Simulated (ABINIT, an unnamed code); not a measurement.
**Ge2Sb2Te5 (P-3m1): G0W0 with ABINIT, start to end**

How does a plane-wave GW calculation on Ge2Sb2Te5 (P-3m1) run from the first input to the gap?

Calculated with ABINIT 10.8.3; PBE and many-body steps on it, plane waves.

### 1. The structure

Symmetry: P-3m1, No. 164, trigonal system. The conventional cell has a = 4.294 Å, b = 4.294 Å, c = 17.101 Å, α = 90.00°, β = 90.00°, γ = 120.00°. Nearest to Ge lie 6 Te at 3.00 to 3.04 Å. Nearest to Sb lie 6 Te at 3.01 to 3.20 Å. Nearest to Te lie 6 Ge at 3.04 Å. Te has 3 Ge at 3.00 Å and 3 Sb at 3.20 Å nearest. Te has 3 Sb at 3.01 Å nearest. Farther neighbours and most contacts between anions are not listed.

The cell and positions are those that the Materials Project relaxed with its own functionals (PBE, PBE+U or r2SCAN), kept fixed. Spin-orbit coupling is left out unless a step names it.

### 2. Ground state

This step: ABINIT 10.8.3; DFT, PBE, plane waves, norm-conserving pseudopotentials.

The ground-state density comes first.

Contents of run.abi:

```
acell 3*1.0 Angstrom
rprim 
  4.294064424821 -0.000000000005 0.000000000000
  -2.147032212406 3.718768877384 0.000000000000
  0.000000000000 0.000000000000 17.101346000000
ntypat 3
znucl 32 51 52
natom 9
typat 1 1 2 2 3 3 3 3 3
xred 
  0.333333333333 0.666666666667 0.897105000000
  0.666666666667 0.333333333333 0.102895000000
  0.000000000000 0.000000000000 0.679932000000
  0.000000000000 0.000000000000 0.320068000000
  0.000000000000 0.000000000000 0.000000000000
  0.666666666667 0.333333333333 0.798458000000
  0.333333333333 0.666666666667 0.201542000000
  0.333333333333 0.666666666667 0.580108000000
  0.666666666667 0.333333333333 0.419892000000
pp_dirpath "pseudos"
pseudos "Ge.upf, Sb.upf, Te.upf"
ecut 56
ngkpt 3 3 1
nshiftk 1
shiftk 0 0 0
kptopt 1
chksymbreak 0
nband 113
occopt 1
tolvrs 1e-08
nstep 60
prtwf 0
optforces 0
optstress 0
indata_prefix "in"
outdata_prefix "out"
tmpdata_prefix "tmp"
```

Launch:

```
> OMP_NUM_THREADS=1 mpirun -n 3 abinit run.abi > log
```

Numbers of over 12 decimals in the logs are rounded to 6 here.

Log:

```text
.Version 10.8.3 of ABINIT. v10.8.2 released Aug 2026.

 Symmetries : space group P-3 m 1 (#164); Bravais hP (primitive hexag.)
================================================================================
 Values of the parameters that define the memory need of the present run
     intxc =       0    ionmov =       0      iscf =       7    lmnmax =       8
     lnmax =       8     mgfft =     225  mpssoang =       4    mqgrid =   10887
     natom =       9  nloc_mem =       1    nspden =       1   nspinor =       1
    nsppol =       1      nsym =      12    n1xccc =    2501    ntypat =       3
    occopt =       1   xclevel =       2
-    mband =         113        mffmem =           1         mkmem =           1
       mpw =       36888          nfft =      810000          nkpt =           3
================================================================================
  Rough estimation (10% accuracy) of disk space for files :
================================================================================

--------------------------------------------------------------------------------
------------- Echo of variables that govern the present computation ------------
--------------------------------------------------------------------------------
 -outvars: echo values of preprocessed input variables --------
            acell      1.8897261259E+00  1.8897261259E+00  1.8897261259E+00 Bohr

      chksymbreak           0
             ecut      5.60000000E+01 Hartree
-          fftalg         312

              ixc     -101130
              kpt      0.00000000E+00  0.00000000E+00  0.00000000E+00
                       3.33333333E-01  0.00000000E+00  0.00000000E+00
                       3.33333333E-01  3.33333333E-01  0.00000000E+00
         kptrlatt        3    0    0      0    3    0      0    0    1
          kptrlen      2.43438172E+01
P           mkmem           1
            natom           9
            nband         113
            ngfft          60      60     225
             nkpt           3
            nstep          60
             nsym          12
           ntypat           3
              occ      2.000000  2.000000  2.000000  2.000000  2.000000  2.000000
                       2.000000  2.000000  2.000000  2.000000  2.000000  2.000000
                       2.000000  2.000000  2.000000  2.000000  2.000000  2.000000
                       2.000000  2.000000  2.000000  2.000000  2.000000  2.000000
                       2.000000  2.000000  2.000000  2.000000  2.000000  2.000000
                       2.000000  2.000000  2.000000  2.000000  2.000000  2.000000
                       2.000000  2.000000  2.000000  2.000000  2.000000  2.000000
                       2.000000  2.000000  2.000000  2.000000  2.000000  2.000000
                       2.000000  2.000000  2.000000  2.000000  2.000000  2.000000
   [... 8 further rows ...]
                       2.000000  2.000000  2.000000  0.000000  0.000000  0.000000
                       0.000000  0.000000  0.000000  0.000000  0.000000
        optforces           0
        optstress           0
            prtwf           0
            rprim      4.2940644248E+00 -5.0000000000E-12  0.0000000000E+00
                      -2.1470322124E+00  3.7187688774E+00  0.0000000000E+00
                       0.0000000000E+00  0.0000000000E+00  1.7101346000E+01
          spgroup         164

           tolvrs      1.00000000E-08

             xred      3.3333333333E-01  6.6666666667E-01  8.9710500000E-01
                       6.6666666667E-01  3.3333333333E-01  1.0289500000E-01
                       1.4802973662E-16  1.8503717077E-16  6.7993200000E-01
                       1.4802973662E-16  1.8503717077E-16  3.2006800000E-01
                       1.4802973662E-16  1.8503717077E-16  1.1102230246E-16
                       6.6666666667E-01  3.3333333333E-01  7.9845800000E-01
                       3.3333333333E-01  6.6666666667E-01  2.0154200000E-01
[...]
znucl       32.00000   51.00000   52.00000

================================================================================

 chkinp: Checking input parameters for consistency.

================================================================================
== DATASET  1 ==================================================================
-   mpi_nproc: 3, omp_nthreads: 1 (-1 if OMP is not activated)

--- !DatasetInfo
iteration_state: {dtset: 1, }
dimensions: {natom: 9, nkpt: 3, mband: 113, nsppol: 1, nspinor: 1, nspden: 1, mpw: 36888, }
cutoff_energies: {ecut:  56.0, pawecutdg:  -1.0, }
electrons: {nelect:   2.10000000E+02, charge:   0.00000000E+00, occopt:   1.00000000E+00, tsmear:   1.00000000E-02, }

 Real(R)+Recip(G) space primitive vectors, cartesian coordinates (Bohr,Bohr^-1):
 R(1)=  8.1146057  0.0000000  0.0000000  G(1)=  0.1232346  0.0711495  0.0000000
 R(2)= -4.0573029  7.0274547  0.0000000  G(2)=  0.0000000  0.1422990  0.0000000
 R(3)=  0.0000000  0.0000000 32.3168603  G(3)=  0.0000000  0.0000000  0.0309436
 Unit cell volume ucvol=  1.8428697E+03 bohr^3
 Angles (23,13,12)=  9.00000000E+01  9.00000000E+01  1.20000000E+02 degrees

 getcut: wavevector=  0.0000  0.0000  0.0000  ngfft=  60  60 225
         ecut(hartree)=     56.000   => boxcut(ratio)=   2.05759

--- Pseudopotential description ------------------------------------------------
[...]
ETOT  2  -2453.3247287890    -6.098E+00 6.953E-02 1.963E+06
 ETOT  3  -2466.0012802189    -1.268E+01 2.988E-02 1.917E+05
 ETOT  4  -2466.9012112529    -8.999E-01 4.265E-02 1.204E+05
 ETOT  5  -2467.2681004813    -3.669E-01 1.388E-03 6.588E+04
 ETOT  6  -2467.6474343826    -3.793E-01 1.034E-03 1.068E+04
 ETOT  7  -2467.6798741876    -3.244E-02 2.952E-04 8.262E+03
 ETOT  8  -2467.7255673055    -4.569E-02 1.429E-04 2.449E+03
 ETOT  9  -2467.7357628842    -1.020E-02 6.501E-04 7.864E+02
 ETOT 10  -2467.7393660051    -3.603E-03 3.913E-05 1.347E+01
[...]
ETOT 15  -2467.7394250978    -5.953E-09 1.937E-05 9.702E-06
 ETOT 16  -2467.7394250976     2.224E-10 2.478E-06 2.039E-07
 ETOT 17  -2467.7394250979    -3.420E-10 7.534E-06 6.388E-08
 ETOT 18  -2467.7394250979     2.046E-11 1.111E-06 1.387E-08
 ETOT 19  -2467.7394250977     1.742E-10 3.383E-06 1.622E-09

 At SCF step   19       vres2   =  1.62E-09 < tolvrs=  1.00E-08 =>converged.

--- !ResultsGS
iteration_state: {dtset: 1, }
comment   : Summary of ground state results
lattice_vectors:
- [  8.1146057,  -0.0000000,   0.0000000, ]
- [ -4.0573029,   7.0274547,   0.0000000, ]
- [  0.0000000,   0.0000000,  32.3168603, ]
lattice_lengths: [   8.11461,    8.11461,   32.31686, ]
lattice_angles: [ 90.000,  90.000, 120.000, ] # degrees, (23, 13, 12)
lattice_volume:   1.8428697E+03
convergence: {deltae:  1.742E-10, res2:  1.622E-09, residm:  3.383E-06, diffor:  0.000E+00, }
etotal    :  -2.46773943E+03
entropy   :   0.00000000E+00
fermie    :   2.66035727E-01
cartesian_stress_tensor: null
pressure_GPa: null
xred      :
- [  3.3333E-01,   6.6667E-01,   8.9710E-01, Ge]
- [  6.6667E-01,   3.3333E-01,   1.0290E-01, Ge]
- [  1.4803E-16,   1.8504E-16,   6.7993E-01, Sb]
- [  1.4803E-16,   1.8504E-16,   3.2007E-01, Sb]
- [  1.4803E-16,   1.8504E-16,   1.1102E-16, Te]
- [  6.6667E-01,   3.3333E-01,   7.9846E-01, Te]
- [  3.3333E-01,   6.6667E-01,   2.0154E-01, Te]
- [  3.3333E-01,   6.6667E-01,   5.8011E-01, Te]
- [  6.6667E-01,   3.3333E-01,   4.1989E-01, Te]
cartesian_forces: null
force_length_stats: {min: null, max: null, mean: null, }

 Integrated electronic density in atomic spheres:
 ------------------------------------------------
 Atom  Sphere_radius  Integrated_density
[...]
================================================================================

 ----iterations are completed or convergence reached----

 Mean square residual over all n,k,spin=   10.114E-09; max=  33.834E-07
 reduced coordinates (array xred) for    9 atoms
[...]
0.000000000000      0.000000000000      0.000000000000
       0.666666666667      0.333333333333      0.798458000000
       0.333333333333      0.666666666667      0.201542000000
       0.333333333333      0.666666666667      0.580108000000
       0.666666666667      0.333333333333      0.419892000000
 rms dE/dt=  0.0000E+00; max dE/dt=  0.0000E+00; dE/dt below (all hartree)
    1       0.000000000000      0.000000000000      0.000000000000
    2       0.000000000000      0.000000000000      0.000000000000
    3       0.000000000000      0.000000000000      0.000000000000
    4       0.000000000000      0.000000000000      0.000000000000
    5       0.000000000000      0.000000000000      0.000000000000
    6       0.000000000000      0.000000000000      0.000000000000
    7       0.000000000000      0.000000000000      0.000000000000
    8       0.000000000000      0.000000000000      0.000000000000
    9       0.000000000000      0.000000000000      0.000000000000

 cartesian coordinates (angstrom) at end:
    1      3e-12     2.479179    15.341703
[...]
5      0.000000     0.000000     0.000000
    6      2.147032     1.239590    13.654707
    7      3e-12     2.479179     3.446639
    8      3e-12     2.479179     9.920628
    9      2.147032     1.239590     7.180718
 length scales=  1.889726125908  1.889726125908  1.889726125908 bohr
              =  1.000000000000  1.000000000000  1.000000000000 angstroms
 prteigrs : about to open file out_EIG
 Fermi (or HOMO) energy (hartree) =   0.26604   Average Vxc (hartree)=  -0.36746
 Eigenvalues (hartree) for nkpt=   3  k points:
 kpt#   1, nband=113, wtk=  0.11111, kpt=  0.0000  0.0000  0.0000 (reduced coord)
  -5.76710   -5.76710   -5.60803   -5.60803   -5.60082   -5.60082   -5.59633   -5.06254
  -5.06254   -3.82435   -3.82435   -3.82435   -3.82435   -3.82390   -3.82390   -3.77178
  -3.77178   -3.77178   -3.77178   -3.77103   -3.77103   -3.76497   -3.76497   -3.76400
  -3.76400   -3.76400   -3.76400   -3.76004   -3.75967   -3.75967   -3.33396   -3.33396
  -3.33396   -3.33396   -3.33351   -3.33351   -1.09900   -1.09900   -1.09898   -1.09898
  -1.09838   -1.09838   -1.09822   -1.09822   -1.09808   -1.09804   -1.09189   -1.09189
  -1.09165   -1.09165   -1.09165   -1.09165   -1.09078   -1.09078   -1.09078   -1.09078
  -1.08693   -1.08684   -1.08684   -1.08651   -1.08651   -0.82566   -0.82566   -0.82566
  -0.82566   -0.82515   -0.82515   -0.82515   -0.82515   -0.82511   -0.82511   -0.65313
  -0.65313   -0.65311   -0.65311   -0.65266   -0.65266   -0.65264   -0.65264   -0.65252
  -0.65251   -0.21701   -0.20688   -0.19499   -0.16614   -0.15509   -0.05211   -0.04920
   0.01131    0.04945    0.16718    0.18896    0.18896    0.19361    0.19361    0.19456
   0.20675    0.20675    0.20818    0.20818    0.21920    0.21920    0.22434    0.23500
   0.26604    0.27615    0.27615    0.27793    0.30002    0.30002    0.30318    0.32075
   0.32077
 prteigrs : prtvol=0 or 1, do not print more k-points.

--- !EnergyTerms
iteration_state     : {dtset: 1, }
comment             : Components of total free energy in Hartree
kinetic             :  9.11762070596757E+02
hartree             :  9.22146770528907E+02
xc                  : -3.05072349775601E+02
Ewald energy        : -1.15187604727775E+03
psp_core            :  2.80313813695869E+01
local_psp           : -2.63862304669342E+03
non_local_psp       : -2.34108203846231E+02
total_energy        : -2.46773942509775E+03
total_energy_eV     : -6.71506106507699E+04
band_energy         : -3.79439032008858E+02

== END DATASET(S) ==============================================================
================================================================================

 -outvars: echo values of variables after computation  --------
           etotal     -2.4677394251E+03
            nband         113
             nkpt           3
          spgroup         164
 [... the other variables as echoed above ...]

 Calculation completed.
```

The job ended after 8.6 min (3 MPI ranks of Arm Neoverse V2, shared host; peak memory 1.2 GiB).

Numbers from this step:

| Quantity | Value |
| --- | --- |
| total energy | -67150.6107 eV |
| gap | 0.2751 eV |
| k of the valence top | 0, 0, 0 |
| k of the conduction bottom | 0, 0, 0 |
| least direct gap | 0.2751 eV |

The gap is direct, at Γ.

### 3. Empty states on the mesh, 3×3×1 mesh, 333 bands

The sums over transitions need many empty states on a uniform mesh; this step solves for them.

Changes to run.abi since step 2:

```diff
@@ -27,9 +27,10 @@
 chksymbreak 0
-nband 113
-occopt 1
-tolvrs 1e-08
+iscf -2
+irdden 1
+istwfk *1
+nband 333
+nbdbuf 30
+tolwfr 1e-09
 nstep 60
-prtwf 0
-optforces 0
-optstress 0
+prtvol 0
 indata_prefix "in"
```

Log:

```text
.Version 10.8.3 of ABINIT. v10.8.2 released Aug 2026.

 Symmetries : space group P-3 m 1 (#164); Bravais hP (primitive hexag.)
[... echo of the input left out ...]
== DATASET  1 ==================================================================
-   mpi_nproc: 3, omp_nthreads: 1 (-1 if OMP is not activated)

--- !DatasetInfo
iteration_state: {dtset: 1, }
dimensions: {natom: 9, nkpt: 3, mband: 333, nsppol: 1, nspinor: 1, nspden: 1, mpw: 37003, }
cutoff_energies: {ecut:  56.0, pawecutdg:  -1.0, }
electrons: {nelect:   2.10000000E+02, charge:   0.00000000E+00, occopt:   1.00000000E+00, tsmear:   1.00000000E-02, }

 Real(R)+Recip(G) space primitive vectors, cartesian coordinates (Bohr,Bohr^-1):
 R(1)=  8.1146057  0.0000000  0.0000000  G(1)=  0.1232346  0.0711495  0.0000000
 R(2)= -4.0573029  7.0274547  0.0000000  G(2)=  0.0000000  0.1422990  0.0000000
 R(3)=  0.0000000  0.0000000 32.3168603  G(3)=  0.0000000  0.0000000  0.0309436
 Unit cell volume ucvol=  1.8428697E+03 bohr^3
 Angles (23,13,12)=  9.00000000E+01  9.00000000E+01  1.20000000E+02 degrees

 getcut: wavevector=  0.0000  0.0000  0.0000  ngfft=  60  60 225
         ecut(hartree)=     56.000   => boxcut(ratio)=   2.05759

--- Pseudopotential description ------------------------------------------------
- Ge Generated using ONCVPSP code by D. R. Hamann
- 32.00000  22.00000  171031                  znucl, zion, pspdat
12 -101130 2 -1 1560                          pspcod,pspxc,lmax,lloc,mmax
     nproj     2     2     2     0
  pspatm : epsatm=   22.66992952
         --- l  ekb(1:nproj) -->
             0    4.432229   -1.788817
             1   -6.573700   -1.731423
             2  -11.325254   -4.034754
 pspatm: atomic psp has been read  and splines computed

- Sb Generated using ONCVPSP code by D. R. Hamann
- 51.00000  23.00000  171031                  znucl, zion, pspdat
12 -101130 2 -1 1434                          pspcod,pspxc,lmax,lloc,mmax
     nproj     2     2     2     0
  pspatm : epsatm=   28.08836290
         --- l  ekb(1:nproj) -->
[...]
pspatm: atomic psp has been read  and splines computed

- Te Generated using ONCVPSP code by D. R. Hamann
- 52.00000  24.00000  220131                  znucl, zion, pspdat
12 -101130 3 -1 1294                          pspcod,pspxc,lmax,lloc,mmax
     nproj     2     2     2     2
  pspatm : epsatm=   28.89495404
         --- l  ekb(1:nproj) -->
[...]
pspatm: atomic psp has been read  and splines computed

--------------------------------------------------------------------------------

================================================================================
 prteigrs : about to open file out_EIG
 Non-SCF case, kpt    1 (  0.00000  0.00000  0.00000), residuals and eigenvalues=
  2.40E-10  9.43E-10  5.75E-10  5.89E-10  6.29E-10  6.43E-10  8.04E-10  4.56E-10
[...]
-5.7671E+00 -5.7671E+00 -5.6080E+00 -5.6080E+00 -5.6008E+00 -5.6008E+00
 -5.5963E+00 -5.0625E+00 -5.0625E+00 -3.8244E+00 -3.8244E+00 -3.8244E+00
 -3.8244E+00 -3.8239E+00 -3.8239E+00 -3.7718E+00 -3.7718E+00 -3.7718E+00
[...]
1.7025E+00  1.7025E+00  1.7115E+00  1.7115E+00  1.7288E+00  1.7288E+00
  1.7325E+00  1.7410E+00  1.7422E+00  1.7461E+00  1.7461E+00  1.7566E+00
[...]
prteigrs : prtvol=0 or 1, do not print more k-points.

--- !ResultsGS
iteration_state: {dtset: 1, }
comment   : Summary of ground state results
lattice_vectors:
- [  8.1146057,  -0.0000000,   0.0000000, ]
- [ -4.0573029,   7.0274547,   0.0000000, ]
- [  0.0000000,   0.0000000,  32.3168603, ]
lattice_lengths: [   8.11461,    8.11461,   32.31686, ]
lattice_angles: [ 90.000,  90.000, 120.000, ] # degrees, (23, 13, 12)
lattice_volume:   1.8428697E+03
convergence: {deltae:  0.000E+00, res2:  0.000E+00, residm:  9.985E-10, diffor:  0.000E+00, }
etotal    :  -2.46773943E+03
entropy   :   0.00000000E+00
fermie    :   2.66035727E-01
cartesian_stress_tensor: null
pressure_GPa: null
xred      :
- [  3.3333E-01,   6.6667E-01,   8.9710E-01, Ge]
- [  6.6667E-01,   3.3333E-01,   1.0290E-01, Ge]
- [  1.4803E-16,   1.8504E-16,   6.7993E-01, Sb]
- [  1.4803E-16,   1.8504E-16,   3.2007E-01, Sb]
- [  1.4803E-16,   1.8504E-16,   1.1102E-16, Te]
- [  6.6667E-01,   3.3333E-01,   7.9846E-01, Te]
- [  3.3333E-01,   6.6667E-01,   2.0154E-01, Te]
- [  3.3333E-01,   6.6667E-01,   5.8011E-01, Te]
- [  6.6667E-01,   3.3333E-01,   4.1989E-01, Te]
cartesian_forces: null
force_length_stats: {min: null, max: null, mean: null, }

 Integrated electronic density in atomic spheres:
 ------------------------------------------------
 Atom  Sphere_radius  Integrated_density
[...]
================================================================================

 ----iterations are completed or convergence reached----

 Mean square residual over all n,k,spin=   53.011E-11; max=  99.849E-11
 reduced coordinates (array xred) for    9 atoms
[...]
0.333333333333      0.666666666667      0.580108000000
       0.666666666667      0.333333333333      0.419892000000

 cartesian coordinates (angstrom) at end:
    1      3e-12     2.479179    15.341703
    2      2.147032     1.239590     1.759643
    3      0.000000     0.000000    11.627752
[...]
8      3e-12     2.479179     9.920628
    9      2.147032     1.239590     7.180718
 length scales=  1.889726125908  1.889726125908  1.889726125908 bohr
              =  1.000000000000  1.000000000000  1.000000000000 angstroms
 prteigrs : about to open file out_EIG
 Eigenvalues (hartree) for nkpt=   3  k points:
 kpt#   1, nband=333, wtk=  0.11111, kpt=  0.0000  0.0000  0.0000 (reduced coord)
[...]
1.67154    1.68139    1.69265    1.69265    1.69589    1.69947    1.70250    1.70250
   1.71146    1.71146    1.72878    1.72878    1.73253    1.74103    1.74222    1.74610
   1.74610    1.75665    1.75683    1.76353    1.77851
 prteigrs : prtvol=0 or 1, do not print more k-points.

== END DATASET(S) ==============================================================
================================================================================

 -outvars: echo values of variables after computation  --------
            nband         333
             nkpt           3
          spgroup         164
 [... the other variables as echoed above ...]

 Calculation completed.
```

Wall time 13 min (3 MPI ranks); peak memory 1.2 GiB.

This step gave:

| Property | Result |
| --- | --- |
| gap | 0.2751 eV |
| k of the valence top | 0, 0, 0 |
| k of the conduction bottom | 0, 0, 0 |
| least direct gap | 0.2751 eV |
| k points computed | 3 |
| lowest point of the top converged band, above the valence top | 37.28 eV |

On this mesh the gap is 0.275 eV.

(Continued in part 2 of 2.)

[Paths, hosts, dates, memory and timing lines, banners, echoed tables and standing remarks are left out of the program output.]

[Logs are printed without paths, hosts, clocks, repeated set-up lines and the standing remarks that a program may print on its own settings, such as how far it seeks lower states.]

[Runs of the session that timed out or met a known fault of the program may be left out.]

[Hosts, paths, dates, database ids (printed as entryN), source tags and the programs' standing remarks are cut or masked in the printed files.]

[G0W0 gaps are taken among the corrected bands and points alone; a level outside them can change the order at an edge.]

[Where the unnamed code stands beside ABINIT at settings called matched, ABINIT's density can come from a denser mesh and the files from another edition; pairs whose starting gaps differed by over 0.03 eV were left out, so agreement reads better than it is.]
